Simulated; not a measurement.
# LiTaO3 (R3c): the gap up the ladder of methods

What gap does each level of theory give for LiTaO3 (R3c), and in what time?

Program: an electronic-structure code. Level of theory: density functionals, hybrids and G0W0, plane waves, PAW. Results are calculated unless marked as measured.

### Step 1. Set-up

The structure is trigonal, space group R3c (No. 161). Conventional cell: a = 5.154 Å, b = 5.154 Å, c = 13.783 Å, α = 90.00°, β = 90.00°, γ = 120.00°. Nearest to Li lie 6 O at 2.04 to 2.31 Å. Nearest to Ta lie 6 O at 1.91 to 2.07 Å. Nearest to O lie 2 Ta at 1.91 to 2.07 Å and 2 Li at 2.04 to 2.31 Å. Farther neighbours and most contacts between anions are not listed.

The cell and positions come from the Crystallography Open Database and are kept as given unless a step says otherwise. Spin-orbit coupling is left out unless a step names it. The default PAW set here is soft_2. Its files were made with PBE.

### Step 2. LDA on the 6×6×6 mesh

Levels along a band path and on the mesh show where this functional puts the band edges.

This step: DFT, LDA, plane waves, PAW.

input.yaml reads:

```yaml
crystal:
  lattice:
    - [2.577, 1.4878316437, 4.5943333333]
    - [-2.577, 1.4878316437, 4.5943333333]
    - [0.0, -2.9756632874, 4.5943333333]
  atoms:
    - { symbol: Li, position: [0.2808, 0.2808, 0.2808] }
    - { symbol: Li, position: [0.7808, 0.7808, 0.7808] }
    - { symbol: Ta, position: [0.0009, 0.0009, 0.0009] }
    - { symbol: Ta, position: [0.5009, 0.5009, 0.5009] }
    - { symbol: O, position: [0.11927, 0.3637, 0.72643] }
    - { symbol: O, position: [0.72643, 0.11927, 0.3637] }
    - { symbol: O, position: [0.3637, 0.72643, 0.11927] }
    - { symbol: O, position: [0.22643, 0.8637, 0.61927] }
    - { symbol: O, position: [0.8637, 0.61927, 0.22643] }
    - { symbol: O, position: [0.61927, 0.22643, 0.8637] }
kpoints:
  mp_grid: { grid: [6, 6, 6] }
  band_path:
    path:
      - [[0.0, 0.0, 0.0], [-0.5, -0.5, -0.5], [-0.5, -0.23658182, -0.76341818]]
      - [[-0.23658182, 0.23658182, -0.5], [0.0, 0.0, -0.5], [0.0, 0.0, 0.0], [0.0, 0.36829091, -0.36829091]]
      - [[-0.36829091, 0.0, -0.63170909], [-0.5, 0.0, -0.5], [0.0, 0.0, 0.0]]
    npoints: 10
hamiltonian:
  xc: lda
scf:
  occupations: { method: fermi_dirac, width: 0.02 }
  n_extra_bands: 7
output:
  eigenvalues: true
  write_density: true
  write_potential: true
  elf: true
  volumetric_format: npy
```

On the command line:

```console
> dft run input.yaml --threads 3 --pin off --max-ram 92160MiB --backend cuda --events-out ev --progress --plain --runs-dir out --devices 1 --max-vram 13GiB  # rebuilt from the run's record
```

Numbers of over 12 decimals in the logs are rounded to 6 here.

The log of the run:

```text
scf.n_extra_bands = 7 over 34 filled bands (N_el = 68.0): the run solves 41 bands
GPUs: using 1 of 1 available (devices: 1).
Engine: dft, x86_64-unknown-linux-gnu
Pseudopotentials: kind: paw
Pseudopotential: Li, paw, valence charge 3, recommended cutoff 420 eV (normal), Li.paw
Pseudopotential: Ta, paw, valence charge 13, recommended cutoff 420 eV (normal), Ta.paw
Pseudopotential: O, paw, valence charge 6, recommended cutoff 420 eV (normal), O.paw
Functional definition: SPW92
  exchange = slater_x
  correlation = pw_c
device memory: the entry about to start is reckoned to put 2.3 GiB on a device that reports 61.4 GiB free (of which the cap on the GPU budget leaves the run 13.0 GiB)
GPU FFT provider: cuFFT
GPU libraries: cuBLAS 13.8.2, cuFFT 12.4.0, cuSOLVER 12.3.4
Crystal: 10 atoms, lattice volume = 105.692 Å³
Basis set: ecut = 420 eV, 2079 PW (Γ)
Bands: 41, of which v1, the nominal top of the filled ones, is band 34 counted from 1 (33 counted from 0)
Symmetry: 6 space group operations
Space group: R3c (ITA 161), of the structure as read, at distance tolerance 4.7e-5 Å
k-points: 32 of 216 (time reversal used)
Non-local potential: Li, projectors of the file, l = 0: 3, l = 1: 2, l = 2: 1
Non-local potential: Ta, projectors of the file, l = 0: 3, l = 1: 2, l = 2: 2, l = 3: 1
Non-local potential: O, projectors of the file, l = 0: 2, l = 1: 2, l = 2: 1
PAW form: soft (Blöchl's): semilocal exchange-correlation on the pseudo side does not see the compensation charge
PAW frozen core: Ta, regenerated for the run's functional, and the local potential with it (the file was generated under x = pbe(κ = 0.804, μ = 0.219515), c = pbe(β = 0.066725))
PAW frozen core: O, regenerated for the run's functional, and the local potential with it (the file was generated under x = pbe(κ = 0.804, μ = 0.219515), c = pbe(β = 0.066725))
PAW one-centre angular grid: Li, 110 points (default); XC on 64 Gauss nodes
PAW one-centre angular grid: Ta, 590 points (default); XC on 64 Gauss nodes
PAW one-centre angular grid: O, 110 points (default); XC on 64 Gauss nodes
Initial density: superposition of atomic densities (neutral atoms: chi_scale 0, normalization atom), corrected by the library's trained network
Initial wavefunctions: pseudopotential atomic-orbital guess
GPU buffer pool allocated for 64000 grid points (all kernels)
GPU transforms: local potential and band sums: pruned to the plane-wave sphere, on 40×40×40
Functional: x = slater, c = lda
SCF iter   1: F=—  HF=-23112.874933 eV  |F-HF|=—  |Δ(HF+E_count)|=         —  Δρ=2.06e-2  dr2=4.30e-1  ethr=1.77e-3  ⟨swp⟩=7.1  Hψ=5853  notcnv=0
preconditioner: auto → Resta (q_TF=auto, 2.535 Å⁻¹)  ε∞=6.1  [insulator: Δε(μ)=3.482 eV  Ē_g=11.037 eV  σ=0.020 eV  W_gap=1.00  n_scr=26 (ndim 8)  ℏωp=25.0 eV  f_vac=0.018  D(μ)=0.00/eV (n_scr^D=0)  ε∞_Penn≈6.1]
SCF iter   2: F=—  HF=-23112.772767 eV  |F-HF|=—  |Δ(HF+E_count)|=   1.02e-1  Δρ=6.21e-3  dr2=1.78e-2  ethr=6.33e-4  ⟨swp⟩=2.5  Hψ=2355  notcnv=0  defer=32
SCF iter   3: F=—  HF=-23112.767240 eV  |F-HF|=—  |Δ(HF+E_count)|=   5.53e-3  Δρ=2.36e-3  dr2=3.07e-3  ethr=2.62e-5  ⟨swp⟩=2.0  Hψ=2193  notcnv=0  defer=32
SCF iter   4: F=—  HF=-23112.766177 eV  |F-HF|=—  |Δ(HF+E_count)|=   1.06e-3  Δρ=4.83e-4  dr2=2.12e-4  ethr=4.51e-6  ⟨swp⟩=2.1  Hψ=1405  notcnv=0  defer=32
SCF iter   5: F=—  HF=-23112.765877 eV  |F-HF|=—  |Δ(HF+E_count)|=   3.00e-4  Δρ=7.57e-5  dr2=7.42e-6  ethr=3.12e-7  ⟨swp⟩=2.0  Hψ=1759  notcnv=0  defer=32
SCF iter   6: F=—  HF=-23112.766031 eV  |F-HF|=—  |Δ(HF+E_count)|=   1.54e-4  Δρ=1.73e-5  dr2=4.57e-7  ethr=1.09e-8  ⟨swp⟩=2.4  Hψ=2047  notcnv=0  defer=32
SCF iter   7: F=-23112.766031 eV  HF=-23112.766031 eV  |F-HF|=3.03e-9  |Δ(HF+E_count)|=   1.01e-9  Δρ=4.16e-6  dr2=1.83e-8  ethr=1.47e-10  ⟨swp⟩=8.2  Hψ=3757  notcnv=0
SCF 1 converged in 7 iterations: F = -23112.766031 eV  dr2 = 1.83e-8
[...]
device memory: the entry about to start is reckoned to put 2.4 GiB on a device that reports 57.9 GiB free (of which the cap on the GPU budget leaves the run 13.0 GiB)
NSCF: frozen V_eff on 73 k-points
SCF converged after 7 iterations
Free energy (F): -23112.766031 eV
Harris-Foulkes:  -23112.766031 eV  (|F-HF|=3.03e-9)
Internal energy: -23112.766031 eV  (E = F + TS)
E sigma→0 (E₀):  -23112.766031 eV
Fermi energy:    9.211547 eV
--- Per-component energies (eV) ---
  E_band       = -607.173829
  E_kinetic    = 1816.851738
  E_local      = -4002.343802  (includes V_loc(G=0)·N_el)
  E_nonlocal   = 273.767224
  E_hartree    = 1389.490501
  E_xc         = -888.485712
  E_vxc        = -993.340719  (∫ρ·V_xc dr)
  E_paw        = -17218.735818  (= ΣΔE_a)
  E_vpaw       = -481.106751  (= ΣTr[D̂ρ^β])
  E_aug_tail   = 0.015459  (compensation charges beyond the density's cutoff)
  E_ewald      = -4484.424955
  E_core_change = 1.099334  (= ΣΔE_core)
  E_smearing   = -0.000000  (= −TS)
  E_closure    = -0.000000  (closes the sum)
  Σ components = -23112.766031   (vs F -23112.766031, Δ=0.00e0)
--- Band table (eV; the first three rows and the last of 32) ---
  k-point 0: bands = [... 30 lower, 6.8224, 6.9412, 7.2943, 7.2943, 11.0900, 11.0900, 11.4428, 13.1786, ... 3 higher]
  k-point 1: bands = [... 30 lower, 6.9317, 6.9933, 7.1624, 7.2319, 11.2240, 11.2476, 11.5927, 13.1882, ... 3 higher]
  k-point 2: bands = [... 30 lower, 6.8825, 6.9760, 7.1032, 7.2094, 11.5233, 11.6498, 12.1027, 12.8286, ... 3 higher]
  k-point 31: bands = [... 30 lower, 7.0102, 7.0102, 7.0102, 7.0102, 12.4671, 12.4671, 12.7705, 12.7705, ... 3 higher]
```

It took 8.1 s on 1 × NVIDIA H100 80GB HBM3 (shared by 6 runs) with 3 threads of AMD EPYC 7R13 (Zen 3), shared host; peak memory 0.96 GiB.

In the SCF lines HF is the Harris–Foulkes energy and dr2 the Hartree energy of the density residual, in eV; the loop may stop once dr2 is under the threshold and the program's other checks hold. Hψ counts applications of the Hamiltonian.

This step gave:

```yaml
filled_bands: 34
gap: 3.775 eV
valence_top_at: k = (-0.150, -0.150, -0.150)
conduction_bottom_at: Γ
least_direct_gap: 3.796 eV
```

Over mesh and path the gap is 3.775 eV, from k = (-0.150, -0.150, -0.150) to k = Γ. The least direct gap found is 3.796 eV, at k = Γ.

### Step 3. LDA+SOC on the 6×6×6 mesh

This run has two-component orbitals with spin-orbit coupling.

This step: DFT, LDA with spin-orbit coupling, plane waves, PAW.

input.yaml, the sections that differ from step 2:

```yaml
kpoints:
  mp_grid: { grid: [6, 6, 6] }
  band_path:
    path:
      - [0.0, 0.0, 0.0]
      - [-0.5, -0.5, -0.5]
      - [-0.5, -0.23658182, -0.76341818]
      - [-0.23658182, 0.23658182, -0.5]
      - [0.0, 0.0, -0.5]
      - [0.0, 0.36829091, -0.36829091]
      - [-0.36829091, 0.0, -0.63170909]
      - [-0.5, 0.0, -0.5]
      - [-0.15, -0.15, -0.15]
    npoints: 1
scf:
  occupations: { method: fixed }
  n_extra_bands: 14
magnetization:
  noncollinear: true
  spin_orbit: true
output:
  eigenvalues: true
# crystal, hamiltonian: as in step 2
```

The log of the run:

```text
[...]
GPUs: using 1 of 1 available (devices: 1).
[...]
non-collinear run that drives no moment, with spin-orbit: no starting moment large enough to seed its density (crystal.atoms[].spin), no starting occupations that ask for one, no magnetisation constraint and no magnetic field, so the semilocal B_xc is pinned to zero
[...]
GPU FFT provider: cuFFT
GPU libraries: cuBLAS 13.8.2, cuFFT 12.4.0, cuSOLVER 12.3.4
Crystal: 10 atoms, lattice volume = 105.692 Å³
Basis set: ecut = 420 eV, 2079 PW (Γ)
Bands: 82, of which v1, the nominal top of the filled ones, is band 68 counted from 1 (67 counted from 0)
Symmetry: 6 space group operations + 6 with time reversal
[...]
k-points: 32 of 216 (time reversal used)
Projection manifold: j_resolved (fully-relativistic pseudo-atomic orbitals)
[...]
GPU buffer pool allocated for 64000 grid points (all kernels)
[...]
site 5: m = (+0.0000, +0.0000, +0.0000) μB, |m| = 0.0000 μB  (R = 0.79 Å)
  site 6: m = (+0.0000, +0.0000, +0.0000) μB, |m| = 0.0000 μB  (R = 0.79 Å)
  site 7: m = (+0.0000, +0.0000, +0.0000) μB, |m| = 0.0000 μB  (R = 0.79 Å)
  site 8: m = (+0.0000, +0.0000, +0.0000) μB, |m| = 0.0000 μB  (R = 0.79 Å)
  site 9: m = (+0.0000, +0.0000, +0.0000) μB, |m| = 0.0000 μB  (R = 0.79 Å)
Free energy (F): -23156.068082 eV
[...]
Internal energy: -23156.068082 eV  (E = F + TS)
E sigma→0 (E₀):  -23156.068082 eV
Fermi energy:    7.335478 eV
[...]
--- Band table (eV; the first three rows and the last of 32) ---
  k-point 0: bands = [... 64 lower, 7.2783, 7.2783, 7.3105, 7.3105, 10.9925, 10.9925, 11.0976, 11.0976, ... 10 higher]
  k-point 1: bands = [... 64 lower, 7.1591, 7.1625, 7.2280, 7.2389, 11.0836, 11.1122, 11.2469, 11.3916, ... 10 higher]
  k-point 2: bands = [... 64 lower, 7.1034, 7.1062, 7.2022, 7.2239, 11.3606, 11.5262, 11.6699, 11.6972, ... 10 higher]
  k-point 31: bands = [... 64 lower, 7.0323, 7.0323, 7.0351, 7.0351, 12.3939, 12.3939, 12.3939, 12.3939, ... 10 higher]
[key lines of the parts left out:]
SCF converged after 8 iterations
Magnetization: |M| = 0.0000 μB,  M = (+0.0000, +0.0000, +0.0000) μB
```

It took 7 s on 1 × NVIDIA H100 80GB HBM3 (shared by 6 runs) with 3 threads; peak memory 0.97 GiB; 8.1 s of CPU time.

Numbers from this step:

| Property | Result |
| --- | --- |
| gap | 3.657 eV |
| valence top at | k = (-0.150, -0.150, -0.150) |
| conduction bottom at | Γ |
| least direct gap | 3.682 eV |

Over mesh and listed points the gap is 3.657 eV, from k = (-0.150, -0.150, -0.150) to k = Γ. The least direct gap found is 3.682 eV, at k = Γ. LDA+SOC against LDA: 3.657 − 3.775 = −0.118 eV, with the same mesh, set of files (read in its fully relativistic form for the spin-orbit run) and cutoff, and both edges at the same k points. The spin-orbit run sees mesh and listed points alone, so its gap is an upper bound: the coupling can move an edge off these points, the more so as this crystal has no centre of inversion, and the change over the zone, its sign included where it is small, is not known.

### Step 4. HSE06 on the 4×4×4 mesh

HSE06 mixes in a quarter of exact exchange at short range.

This step: DFT, HSE06, plane waves, PAW.

input.yaml, as its differences from that of step 3:

```diff
@@ -17,3 +17,3 @@
 kpoints:
-  mp_grid: { grid: [6, 6, 6] }
+  mp_grid: { grid: [4, 4, 4] }
   band_path:
@@ -31,9 +31,6 @@
 hamiltonian:
-  xc: lda
+  xc: hse06
 scf:
   occupations: { method: fixed }
-  n_extra_bands: 14
-magnetization:
-  noncollinear: true
-  spin_orbit: true
+  n_extra_bands: 7
 output:
```

The log of the run:

```text
[...]
GPUs: using 1 of 1 available (devices: 1).
[...]
davidson cushion auto → on  (no smearing: the cushion is to keep the highest requested band from converging to the state above it; pin scf.eigensolver.cushion to override)
[...]
GPU FFT provider: cuFFT
GPU libraries: cuBLAS 13.8.2, cuFFT 12.4.0, cuSOLVER 12.3.4
Crystal: 10 atoms, lattice volume = 105.692 Å³
Basis set: ecut = 420 eV, 2079 PW (Γ)
[...]
Fermi energy:    6.559922 eV
[...]
--- Band table (eV; the first three rows and the last of 13) ---
  k-point 0: bands = [... 30 lower, 6.0423, 6.2149, 6.5599, 6.5599, 11.9934, 11.9934, 12.3469, 14.1934, ... 3 higher]
  k-point 1: bands = [... 30 lower, 6.1349, 6.1979, 6.3775, 6.4946, 12.2718, 12.3235, 12.7529, 14.1094, ... 3 higher]
  k-point 2: bands = [... 30 lower, 6.1943, 6.1943, 6.3135, 6.3135, 12.8293, 12.8293, 13.5555, 13.5555, ... 3 higher]
  k-point 12: bands = [... 30 lower, 6.2519, 6.2519, 6.2519, 6.2519, 13.4647, 13.4647, 13.7784, 13.7784, ... 3 higher]
[key lines of the parts left out:]
Free energy (F): -23691.021076 eV
```

Wall time 26 s (1 × NVIDIA H100 80GB HBM3 (shared by 6 runs) with 3 threads); peak memory 1.5 GiB.

Numbers from this step:

```yaml
gap: 5.414 eV
valence_top_at: k = (-0.150, -0.150, -0.150)
conduction_bottom_at: Γ
least_direct_gap: 5.433 eV
exact_exchange_fraction: 0.25
```

Over mesh and listed points the gap is 5.414 eV, from k = (-0.150, -0.150, -0.150) to k = Γ. The least direct gap found is 5.433 eV, at k = Γ. On the 4×4×4 mesh alone the same run gives 5.433 eV, so that mesh misses an edge of HSE06: 5.433 − 5.414 = +0.019 eV. HSE06 against LDA: 5.414 − 3.775 = +1.639 eV. The runs also differ in mesh (6×6×6 and 4×4×4), so how much of this comes from the functional alone is not known.

### Step 5. PBE0 on the 4×4×4 mesh

PBE0 mixes in a quarter of exact exchange at all distances.

This step: DFT, PBE0, plane waves, PAW.

input.yaml, as its differences from that of step 4:

```diff
@@ -31,3 +31,3 @@
 hamiltonian:
-  xc: hse06
+  xc: pbe0
 scf:
```

The log of the run:

```text
[...]
GPUs: using 1 of 1 available (devices: 1).
[...]
GPU FFT provider: cuFFT
GPU libraries: cuBLAS 13.8.2, cuFFT 12.4.0, cuSOLVER 12.3.4
Crystal: 10 atoms, lattice volume = 105.692 Å³
Basis set: ecut = 420 eV, 2079 PW (Γ)
Bands: 41, of which v1, the nominal top of the filled ones, is band 34 counted from 1 (33 counted from 0)
Symmetry: 6 space group operations
[...]
k-points: 13 of 64 (time reversal used)
[...]
Fermi energy:    6.169252 eV
[...]
--- Band table (eV; the first three rows and the last of 13) ---
  k-point 0: bands = [... 30 lower, 5.6475, 5.8293, 6.1693, 6.1693, 12.3628, 12.3628, 12.7188, 14.5832, ... 3 higher]
  k-point 1: bands = [... 30 lower, 5.7456, 5.8055, 5.9810, 6.1010, 12.6443, 12.6967, 13.1313, 14.5012, ... 3 higher]
  k-point 2: bands = [... 30 lower, 5.8006, 5.8006, 5.9198, 5.9198, 13.2096, 13.2096, 13.9421, 13.9421, ... 3 higher]
  k-point 12: bands = [... 30 lower, 5.8579, 5.8579, 5.8579, 5.8579, 13.8469, 13.8469, 14.1706, 14.1706, ... 3 higher]
[key lines of the parts left out:]
Free energy (F): -23686.857966 eV
```

The job ended after 27 s (1 × NVIDIA H100 80GB HBM3 (shared by 6 runs) with 3 threads; peak memory 1.5 GiB; 49 s of CPU time).

This step gave:

```yaml
gap: 6.174 eV
valence_top_at: k = (-0.150, -0.150, -0.150)
conduction_bottom_at: Γ
least_direct_gap: 6.194 eV
exact_exchange_fraction: 0.25
```

Over mesh and listed points the gap is 6.174 eV, from k = (-0.150, -0.150, -0.150) to k = Γ. The least direct gap found is 6.194 eV, at k = Γ. On the 4×4×4 mesh alone the same run gives 6.194 eV, so that mesh misses an edge of PBE0: 6.194 − 6.174 = +0.020 eV. PBE0 against HSE06: 6.174 − 5.414 = +0.760 eV, with the same mesh, files and cutoff, and both edges at the same k points.

### Step 6. G0W0@LDA, 4×4×4 mesh, 579 empty bands, screening to 180 eV

G0W0 replaces the xc potential by a self-energy built once from the orbitals of the start. Levels are corrected in the window of bands that the input names, at points of the mesh.

This step: G0W0 on LDA, plane waves, PAW.

input.yaml, as its differences from that of step 5:

```diff
@@ -18,20 +18,11 @@
   mp_grid: { grid: [4, 4, 4] }
-  band_path:
-    path:
-      - [0.0, 0.0, 0.0]
-      - [-0.5, -0.5, -0.5]
-      - [-0.5, -0.23658182, -0.76341818]
-      - [-0.23658182, 0.23658182, -0.5]
-      - [0.0, 0.0, -0.5]
-      - [0.0, 0.36829091, -0.36829091]
-      - [-0.36829091, 0.0, -0.63170909]
-      - [-0.5, 0.0, -0.5]
-      - [-0.15, -0.15, -0.15]
-    npoints: 1
 hamiltonian:
-  xc: pbe0
+  xc: lda
 scf:
   occupations: { method: fixed }
-  n_extra_bands: 7
-output:
-  eigenvalues: true
+gw:
+  n_empty_bands: 579
+  ecut_chi: 180.0
+  qp_bands: [v3, c3]
+  qp_kpoints: band_edges
+  screening: { model: contour_deformation }
```

The log of the run:

```text
GPUs: using 1 of 1 available (devices: 1).
[...]
GPU FFT provider: cuFFT
GPU libraries: cuBLAS 13.8.2, cuFFT 12.4.0, cuSOLVER 12.3.4
Crystal: 10 atoms, lattice volume = 105.692 Å³
Basis set: ecut = 420 eV, 2079 PW (Γ)
Bands: 44, of which v1, the nominal top of the filled ones, is band 34 counted from 1 (33 counted from 0)
Symmetry: 6 space group operations
[...]
k-points: 13 of 64 (time reversal used)
[...]
1    33      7.1213   -25.5795     4.3981   -20.5486  0.7379     6.4821     6.4886  root
[...]
12    34      7.0103   -25.6352     4.4100   -20.5837  0.7380     6.3621     6.3689  root
    12    35     12.4670   -13.8299    -5.1378   -20.1026  0.7777    13.6219    13.6018  root
    12    36     12.4670   -13.8299    -5.1378   -20.1026  0.7777    13.6219    13.6018  root
    12    37     12.7704   -15.0356    -5.1859   -21.4110  0.7665    13.9844    13.9598  root
[key lines of the parts left out:]
SCF converged after 7 iterations
Free energy (F): -23112.765762 eV
Fermi energy:    7.294415 eV
```

Wall time 72 s (1 × NVIDIA H100 80GB HBM3 (shared by 6 runs) with 3 threads); peak memory 2.1 GiB; 2.1 min of CPU time.

Numbers from this step:

* bands summed: 613
* RPA ε∞ on this mesh (eigenvalues): 4.911, 4.911, 5.009
* plane waves in the screening matrix: 563
* G0W0 gap over the corrected points: 5.534 eV
* k of the valence top: 0, 0, 0
* k of the conduction bottom: 0, 0, 0
* starting gap on the mesh: 3.795 eV
* Z at the valence top: 0.7411
* Z at the conduction bottom: 0.7952
* least direct G0W0 gap over the corrected points: 5.534 eV

Over all 13 irreducible mesh points the G0W0 gap is 5.534 eV, direct, at k = Γ. The LDA gap of this run on the mesh is 3.795 eV. The two states that bound the G0W0 gap lie that far apart at the start, so the correction of the gap is 5.534 − 3.795 = +1.739 eV.

(Part 1 of 2 ends here.)

[Paths, hosts, dates, memory and timing lines, banners, echoed tables and standing remarks are left out of the program output.]

[Logs are printed without paths, hosts, clocks, repeated set-up lines and the standing remarks that a program may print on its own settings, such as how far it seeks lower states.]

[Runs of the session that timed out or met a known fault of the program may be left out.]

[Cells called generated may have been cut or substituted from an entry of the Crystallography Open Database or the Materials Project.]

[Hosts, paths, dates, database ids (printed as entryN), source tags and the programs' standing remarks are cut or masked in the printed files.]

[Where an RPA ε∞ is given, it is that of the G0W0 mesh and is not shown converged in it. Names of k-points follow the symmetry that the program found, which can be lower than the space group named. Band edges on a path are those of the sampled points; other points can move an edge, and change direct to indirect where valleys lie close.]

[Hybrid gaps are those of their k-mesh and are not shown converged in it.]
